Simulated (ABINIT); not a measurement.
# BP (F-43m): G0W0 in ABINIT against the k mesh

Aim: move the k mesh of a G0W0 run on BP (F-43m) over a wide range.

Method: PBE and many-body steps on it, plane waves, in ABINIT 10.8.3.

### 1. The starting structure

The structure is cubic, space group F-43m (No. 216). Conventional cell: a = 4.538 Å, b = 4.538 Å, c = 4.538 Å, α = 90.00°, β = 90.00°, γ = 90.00°. Nearest to B lie 4 P at 1.97 Å. Nearest to P lie 4 B at 1.97 Å. Farther neighbours are not listed.

The cell and positions come from the Crystallography Open Database and are kept as given unless a step says otherwise.

### 2. Empty states on the mesh, 6×6×6 mesh, 65 bands

This step: ABINIT 10.8.3; DFT, PBE, plane waves, norm-conserving pseudopotentials.

The sums over transitions need many empty states on a uniform mesh; this step solves for them.

File run.abi:

```
acell 3*1.0 Angstrom
rprim 
  0.000000000000 2.269000000000 2.269000000000
  2.269000000000 0.000000000000 2.269000000000
  2.269000000000 2.269000000000 0.000000000000
ntypat 2
znucl 5 15
natom 2
typat 1 2
xred 
  0.000000000000 0.000000000000 0.000000000000
  0.250000000000 0.250000000000 0.250000000000
pp_dirpath "pseudos"
pseudos "B.upf, P.upf"
ecut 34
ngkpt 6 6 6
nshiftk 1
shiftk 0 0 0
kptopt 1
chksymbreak 0
irdden 1
istwfk *1
nband 65
prtvol 0
optdriver 6
gwr_task "HDIAGO"
paral_kgb 0
occopt 1
indata_prefix "in"
outdata_prefix "out"
tmpdata_prefix "tmp"
```

Launch:

```
OMP_NUM_THREADS=1 mpirun -n 4 abinit run.abi > log
```

Numbers of over 12 decimals in the logs are rounded to 6 here.

Output:

```text
.Version 10.8.3 of ABINIT. v10.8.2 released Aug 2026.

 Symmetries : space group F-4 3 m (#216); Bravais cF (face-center cubic)
[... echo of the input left out ...]
== DATASET  1 ==================================================================
-   mpi_nproc: 4, omp_nthreads: 1 (-1 if OMP is not activated)

--- !DatasetInfo
iteration_state: {dtset: 1, }
dimensions: {natom: 2, nkpt: 16, mband: 65, nsppol: 1, nspinor: 1, nspden: 1, mpw: 1524, }
cutoff_energies: {ecut:  34.0, pawecutdg:  -1.0, }
[...]
Indirect band gap semiconductor
 Fundamental gap:     1.347 (eV)
   VBM:     7.266 (eV) at k: [ 0.0000E+00,  0.0000E+00,  0.0000E+00]
   CBM:     8.613 (eV) at k: [ 5.0000E-01,  5.0000E-01,  0.0000E+00]
 Direct gap:         3.407 (eV) at k: [ 0.0000E+00,  0.0000E+00,  0.0000E+00]

== END DATASET(S) ==============================================================
================================================================================

 -outvars: echo values of variables after computation  --------
           etotal      0.0000000000E+00
            nband          65
             nkpt          16
          spgroup         216
 [... the other variables as echoed above ...]

 Calculation completed.
```

Elapsed: 22 s, on 4 MPI ranks of Arm Neoverse N1, shared host; peak memory 0.72 GiB; 87 s of CPU time.

Numbers from this step:

```
gap                                                           : 1.347 eV
k of the valence top                                          : 0, 0, 0
k of the conduction bottom                                    : 0.5, 0.5, 0
least direct gap                                              : 3.407 eV
k points computed                                             : 16
lowest point of the top converged band, above the valence top : 75.1664 eV
```

On this mesh the gap is 1.347 eV.

The density comes from a self-consistent run that is not shown.

### 3. Empty states on the mesh, 2×2×2 mesh, 21 bands

Changes to run.abi since step 2:

```diff
@@ -15,3 +15,3 @@
 ecut 34
-ngkpt 6 6 6
+ngkpt 2 2 2
 nshiftk 1
@@ -20,10 +20,10 @@
 chksymbreak 0
+iscf -2
 irdden 1
 istwfk *1
-nband 65
+nband 21
+nbdbuf 4
+tolwfr 1e-09
+nstep 60
 prtvol 0
-optdriver 6
-gwr_task "HDIAGO"
-paral_kgb 0
-occopt 1
 indata_prefix "in"
```

Output:

```text
.Version 10.8.3 of ABINIT. v10.8.2 released Aug 2026.

 Symmetries : space group F-4 3 m (#216); Bravais cF (face-center cubic)
[... echo of the input left out ...]
== DATASET  1 ==================================================================
-   mpi_nproc: 4, omp_nthreads: 1 (-1 if OMP is not activated)
-    --> not optimal distribution: autoparal keyword recommended in input file <--

--- !DatasetInfo
iteration_state: {dtset: 1, }
dimensions: {natom: 2, nkpt: 3, mband: 21, nsppol: 1, nspinor: 1, nspden: 1, mpw: 1524, }
cutoff_energies: {ecut:  34.0, pawecutdg:  -1.0, }
[...]
-0.30111    0.26701    0.26701    0.26701    0.39220    0.39220    0.39220    0.53740
   0.69047    0.70970    0.70970    0.84388    0.84388    0.84388    1.05819    1.38180
   1.38180    1.38180    1.61399    1.61402    1.61470
 prteigrs : prtvol=0 or 1, do not print more k-points.

== END DATASET(S) ==============================================================
================================================================================

 -outvars: echo values of variables after computation  --------
            nband          21
             nkpt           3
          spgroup         216
 [... the other variables as echoed above ...]

 Calculation completed.
```

Run time: 3.1 s. Hardware: 4 MPI ranks; peak memory 0.22 GiB.

This step gave:

```yaml
gap: 1.347 eV
k_of_the_valence_top: 0, 0, 0
k_of_the_conduction_bottom: 0.5, 0.5, 0
least_direct_gap: 3.407 eV
k_points_computed: 3
lowest_point_of_the_top_converged_band_above_the_valence_top: 25.90 eV
```

On this mesh the gap is 1.347 eV.

### 4. Empty states on the mesh, 4×4×4 mesh, 21 bands

Changes to run.abi since step 3:

```diff
@@ -15,3 +15,3 @@
 ecut 34
-ngkpt 2 2 2
+ngkpt 4 4 4
 nshiftk 1
```

Output:

```text
.Version 10.8.3 of ABINIT. v10.8.2 released Aug 2026.

 Symmetries : space group F-4 3 m (#216); Bravais cF (face-center cubic)
[... echo of the input left out ...]
== DATASET  1 ==================================================================
-   mpi_nproc: 4, omp_nthreads: 1 (-1 if OMP is not activated)

--- !DatasetInfo
iteration_state: {dtset: 1, }
dimensions: {natom: 2, nkpt: 8, mband: 21, nsppol: 1, nspinor: 1, nspden: 1, mpw: 1524, }
cutoff_energies: {ecut:  34.0, pawecutdg:  -1.0, }
[...]
-0.30111    0.26701    0.26701    0.26701    0.39220    0.39220    0.39220    0.53740
   0.69047    0.70970    0.70970    0.84388    0.84388    0.84388    1.05819    1.38180
   1.38180    1.38180    1.61399    1.61402    1.61470
 prteigrs : prtvol=0 or 1, do not print more k-points.

== END DATASET(S) ==============================================================
================================================================================

 -outvars: echo values of variables after computation  --------
            nband          21
             nkpt           8
          spgroup         216
 [... the other variables as echoed above ...]

 Calculation completed.
```

It took 3.6 s on 4 MPI ranks; peak memory 0.23 GiB; 14 s of CPU time.

This step gave:

```
gap                                                           : 1.347 eV
k of the valence top                                          : 0, 0, 0
k of the conduction bottom                                    : 0.5, 0.5, 0
least direct gap                                              : 3.407 eV
k points computed                                             : 8
lowest point of the top converged band, above the valence top : 25.79 eV
```

On this mesh the gap is 1.347 eV.

### 5. Empty states on the mesh, 8×8×8 mesh, 21 bands

Changes to run.abi since step 4:

```diff
@@ -15,3 +15,3 @@
 ecut 34
-ngkpt 4 4 4
+ngkpt 8 8 8
 nshiftk 1
```

Output:

```text
.Version 10.8.3 of ABINIT. v10.8.2 released Aug 2026.

 Symmetries : space group F-4 3 m (#216); Bravais cF (face-center cubic)
[... echo of the input left out ...]
== DATASET  1 ==================================================================
-   mpi_nproc: 4, omp_nthreads: 1 (-1 if OMP is not activated)

--- !DatasetInfo
iteration_state: {dtset: 1, }
dimensions: {natom: 2, nkpt: 29, mband: 21, nsppol: 1, nspinor: 1, nspden: 1, mpw: 1524, }
cutoff_energies: {ecut:  34.0, pawecutdg:  -1.0, }
[...]
-0.30111    0.26701    0.26701    0.26701    0.39220    0.39220    0.39220    0.53740
   0.69047    0.70970    0.70970    0.84388    0.84388    0.84388    1.05819    1.38180
   1.38180    1.38180    1.61399    1.61402    1.61470
 prteigrs : prtvol=0 or 1, do not print more k-points.

== END DATASET(S) ==============================================================
================================================================================

 -outvars: echo values of variables after computation  --------
            nband          21
             nkpt          29
          spgroup         216
 [... the other variables as echoed above ...]

 Calculation completed.
```

It took 6.9 s on 4 MPI ranks; peak memory 0.24 GiB; 27 s of CPU time.

This step gave:

```
gap                                                           : 1.280 eV
k of the valence top                                          : 0, 0, 0
k of the conduction bottom                                    : 0.375, 0.375, 0
least direct gap                                              : 3.407 eV
k points computed                                             : 29
lowest point of the top converged band, above the valence top : 24.57 eV
```

On this mesh the gap is 1.280 eV.

### 6. Screening, 2×2×2 mesh, 17 bands, screening to 106.1 eV

The RPA dielectric matrix is built and inverted for each q.

This step: RPA screening on PBE, plane waves, norm-conserving pseudopotentials.

Changes to run.abi since step 5:

```diff
@@ -15,3 +15,3 @@
 ecut 34
-ngkpt 8 8 8
+ngkpt 2 2 2
 nshiftk 1
@@ -20,10 +20,11 @@
 chksymbreak 0
-iscf -2
-irdden 1
 istwfk *1
-nband 21
-nbdbuf 4
-tolwfr 1e-09
-nstep 60
-prtvol 0
+occopt 1
+irdwfk 1
+optdriver 3
+nband 17
+ecuteps 3.9
+inclvkb 2
+awtr 1
+symchi 1
 indata_prefix "in"
```

Output:

```text
.Version 10.8.3 of ABINIT. v10.8.2 released Aug 2026.

 Symmetries : space group F-4 3 m (#216); Bravais cF (face-center cubic)
[... echo of the input left out ...]
== DATASET  1 ==================================================================
-   mpi_nproc: 4, omp_nthreads: 1 (-1 if OMP is not activated)

--- !DatasetInfo
iteration_state: {dtset: 1, }
dimensions: {natom: 2, nkpt: 3, mband: 17, nsppol: 1, nspinor: 1, nspden: 1, mpw: 1524, }
cutoff_energies: {ecut:  34.0, pawecutdg:  -1.0, }
electrons: {nelect:   8.00000000E+00, charge:   0.00000000E+00, occopt:   1.00000000E+00, tsmear:   1.00000000E-02, }

 SCREENING: Calculation of the susceptibility and dielectric matrices

 Based on a program developped by R.W. Godby, V. Olevano, G. Onida, and L. Reining.
 Incorporated in ABINIT by V. Olevano, G.-M. Rignanese, and M. Torrent.
.Using double precision arithmetic ; gwpc =  8

[... cell and pseudopotentials left out ...]
--------------------------------------------------------------------------------

 ==== K-mesh for the wavefunctions ====
 Number of points in the irreducible wedge :     3
[... list of points left out ...]
 Together with 24 symmetry operations and time-reversal symmetry
 yields     8 points in the full Brillouin Zone.

 ==== Q-mesh for the screening function ====
 Number of points in the irreducible wedge :     3
[... list of points left out ...]
 Together with 24 symmetry operations and time-reversal symmetry
 yields     8 points in the full Brillouin Zone.

 setmesh: FFT mesh size selected  =    24x   24x   24
          total number of points  =        13824

 vcoul_init : cutoff-mode = AUXILIARY_FUNCTION
 q-points for optical limit:   1
     1)      0.000010    0.000020    0.000030

- screening: taking advantage of time-reversal symmetry
- Maximum band index for partially occupied states nbvw = 4
- Remaining bands to be divided among processors   nbcw = 13
- Number of bands treated by each node ~3

 Number of electrons calculated from density =    8.0000; Expected =    8.0000
 average of density, n =  0.050741
 r_s =    1.6757
 omega_plasma =   21.7288 [eV]

 calculating chi0 at frequencies [eV] :
  1    0.000000E+00    0.000000E+00
  2    0.000000E+00    2.172879E+01

--------------------------------------------------------------------------------
  q-point number  1        q = ( 0.000000, 0.000000, 0.000000) [r.l.u.]
--------------------------------------------------------------------------------
[... chi0 elements left out ...]
 For q-point:  0.000010 0.000020 0.000030
  dielectric constant =  26.6668
  dielectric constant without local fields =  30.2379

  Average fulfillment of the sum rule on Im[epsilon] for q-point    1 :     34.22  [%]
[... wings left out ...]
  q-point number  2        q = ( 0.500000, 0.000000, 0.000000) [r.l.u.]
--------------------------------------------------------------------------------
[... chi0 elements left out ...]
  Average fulfillment of the sum rule on Im[epsilon] for q-point    2 :     58.43  [%]

 [... 1 further q-points ...]
```

Elapsed: 2.8 s, on 4 MPI ranks; peak memory 0.07 GiB; 11 s of CPU time.

Numbers from this step:

- ε∞ with local fields, on this mesh, along the program's q direction: 26.67
- the same without local fields: 30.24
- plasma frequency: 21.73 eV
- plane waves in the screening matrix: 59

Local fields lower ε∞ by 12 %. On a Γ-centred mesh this coarse the value itself is usually too large, while a short band sum pulls it down.

### 7. 2×2×2

This step: G0W0 on PBE, plane waves, norm-conserving pseudopotentials.

Changes to run.abi since step 6:

```diff
@@ -23,8 +23,17 @@
 irdwfk 1
-optdriver 3
+optdriver 4
 nband 17
+gwcalctyp 0
+ecutsigx 34
+symsigma 1
+nkptgw 2
+kptgw 
+  0.0000000000 0.0000000000 0.0000000000
+  0.5000000000 0.5000000000 0.0000000000
+bdgw 
+  2 7
+  3 6
 ecuteps 3.9
-inclvkb 2
-awtr 1
-symchi 1
+irdscr 1
+ppmodel 1
 indata_prefix "in"
```

Output:

```text
.Version 10.8.3 of ABINIT. v10.8.2 released Aug 2026.

 Symmetries : space group F-4 3 m (#216); Bravais cF (face-center cubic)
[... echo of the input left out ...]
== DATASET  1 ==================================================================
-   mpi_nproc: 4, omp_nthreads: 1 (-1 if OMP is not activated)

--- !DatasetInfo
iteration_state: {dtset: 1, }
dimensions: {natom: 2, nkpt: 3, mband: 17, nsppol: 1, nspinor: 1, nspden: 1, mpw: 1524, }
cutoff_energies: {ecut:  34.0, pawecutdg:  -1.0, }
electrons: {nelect:   8.00000000E+00, charge:   0.00000000E+00, occopt:   1.00000000E+00, tsmear:   1.00000000E-02, }

 SIGMA: Calculation of the GW corrections

 Based on a program developped by R.W. Godby, V. Olevano, G. Onida, and L. Reining.
 Incorporated in ABINIT by V. Olevano, G.-M. Rignanese, and M. Torrent.
.Using double precision arithmetic ; gwpc =  8

[... cell and pseudopotentials left out ...]
--------------------------------------------------------------------------------

 ==== K-mesh for the wavefunctions ====
 Number of points in the irreducible wedge :     3
[... list of points left out ...]
 Together with 24 symmetry operations and time-reversal symmetry
 yields     8 points in the full Brillouin Zone.

 ==== Q-mesh for screening function ====
 Number of points in the irreducible wedge :     3
[... list of points left out ...]
 Together with 24 symmetry operations and time-reversal symmetry
 yields     8 points in the full Brillouin Zone.

 vcoul_init : cutoff-mode = AUXILIARY_FUNCTION
 q-points for optical limit:   1
     1)      0.000010    0.000020    0.000030
 setmesh: FFT mesh size selected  =    32x   32x   32
          total number of points  =        32768

 Number of electrons calculated from density =    8.0000; Expected =    8.0000
 average of density, n =  0.050741
 r_s =    1.6757
 omega_plasma =   21.7288 [eV]

 === KS Band Gaps ===
  >>>> For spin  1
   Minimum direct gap =   3.4068 [eV], located at k-point      :   0.0000  0.0000  0.0000
   Fundamental gap    =   1.3473 [eV], Top of valence bands at :   0.0000  0.0000  0.0000
                                       Bottom of conduction at :   0.5000  0.5000  0.0000
 SIGMA fundamental parameters:
 PLASMON POLE MODEL  1
 number of plane-waves for SigmaX                 1459
 number of plane-waves for SigmaC and W             59
 number of plane-waves for wavefunctions          1459
 number of bands                                    17
 number of independent spin polarizations            1
 number of spinorial components                      1
 number of k-points in IBZ                           3
 number of q-points in IBZ                           3
 number of symmetry operations                      24
 number of k-points in BZ                            8
 number of q-points in BZ                            8
 number of frequencies for dSigma/dE                 9
 frequency step for dSigma/dE [eV]                0.25
 number of omega for Sigma on real axis              0
 max omega for Sigma on real axis  [eV]           0.00
 zcut for avoiding poles [eV]                     0.10

 EPSILON^-1 parameters (SCR file):
 dimension of the eps^-1 matrix on file             59
 dimension of the eps^-1 matrix used                59
 number of plane-waves for wavefunctions          1459
 number of bands                                    17
 number of q-points in IBZ                           3
 number of frequencies                               2
 number of real frequencies                          1
 number of imag frequencies                          1

 matrix elements of self-energy operator (all in [eV])

 Perturbative Calculation

--- !SelfEnergy_ee
iteration_state: {dtset: 1, }
kpoint     : [   0.000,    0.000,    0.000, ]
spin       : 1
KS_gap     :    3.407
QP_gap     :    4.219
Delta_QP_KS:    0.812
data: !SigmaeeData |
     Band     E0 <VxcDFT>   SigX SigC(E0)      Z dSigC/dE  Sig(E)    E-E0       E
        2   7.266 -13.448 -15.832   3.105   0.811  -0.232 -12.863   0.586   7.851
        3   7.266 -13.448 -15.832   3.105   0.811  -0.232 -12.863   0.586   7.851
        4   7.266 -13.448 -15.832   3.105   0.811  -0.232 -12.863   0.586   7.851
        5  10.672 -11.961  -6.128  -4.118   0.815  -0.227 -10.564   1.397  12.070
        6  10.672 -11.961  -6.128  -4.118   0.815  -0.227 -10.564   1.397  12.070
        7  10.672 -11.961  -6.128  -4.118   0.815  -0.227 -10.564   1.397  12.070

--- !SelfEnergy_ee
iteration_state: {dtset: 1, }
kpoint     : [   0.500,    0.500,    0.000, ]
spin       : 1
KS_gap     :    5.461
QP_gap     :    6.109
Delta_QP_KS:    0.648
data: !SigmaeeData |
     Band     E0 <VxcDFT>   SigX SigC(E0)      Z dSigC/dE  Sig(E)    E-E0       E
        3   3.152 -12.533 -15.636   3.551   0.797  -0.255 -12.176   0.357   3.509
        4   3.152 -12.533 -15.636   3.551   0.797  -0.255 -12.176   0.357   3.509
        5   8.613 -10.629  -5.439  -3.972   0.825  -0.212  -9.624   1.005   9.618
        6   8.933 -10.479  -5.199  -3.994   0.830  -0.205  -9.412   1.067  10.000

== END DATASET(S) ==============================================================
================================================================================

 -outvars: echo values of variables after computation  --------
           etotal      0.0000000000E+00
            nband          17
             nkpt           3
          spgroup         216
 [... the other variables as echoed above ...]

 Calculation completed.
```

Run time: 2.9 s. Hardware: 4 MPI ranks; peak memory 0.08 GiB; 11 s of CPU time.

This step gave:

* G0W0 gap on the points computed: 1.767 eV
* starting gap on the mesh: 1.347 eV
* k of the valence top: 0, 0, 0
* k of the conduction bottom: 0.5, 0.5, 0
* Z at the valence top: 0.811
* Z at the conduction bottom: 0.825
* least direct G0W0 gap on the computed points: 4.219 eV

(Continued in part 2 of 2.)

[Paths, hosts, dates, memory and timing lines, banners, echoed tables and standing remarks are left out of the program output.]

[Logs are printed without paths, hosts, clocks, repeated set-up lines and the standing remarks that a program may print on its own settings, such as how far it seeks lower states.]

[Runs of the session that timed out or met a known fault of the program may be left out.]

[Hosts, paths, dates, database ids (printed as entryN), source tags and the programs' standing remarks are cut or masked in the printed files.]

[G0W0 gaps are taken among the corrected bands and points alone; a level outside them can change the order at an edge.]

[Where the unnamed code stands beside ABINIT at settings called matched, ABINIT's density can come from a denser mesh and the files from another edition; pairs whose starting gaps differed by over 0.03 eV were left out, so agreement reads better than it is.]
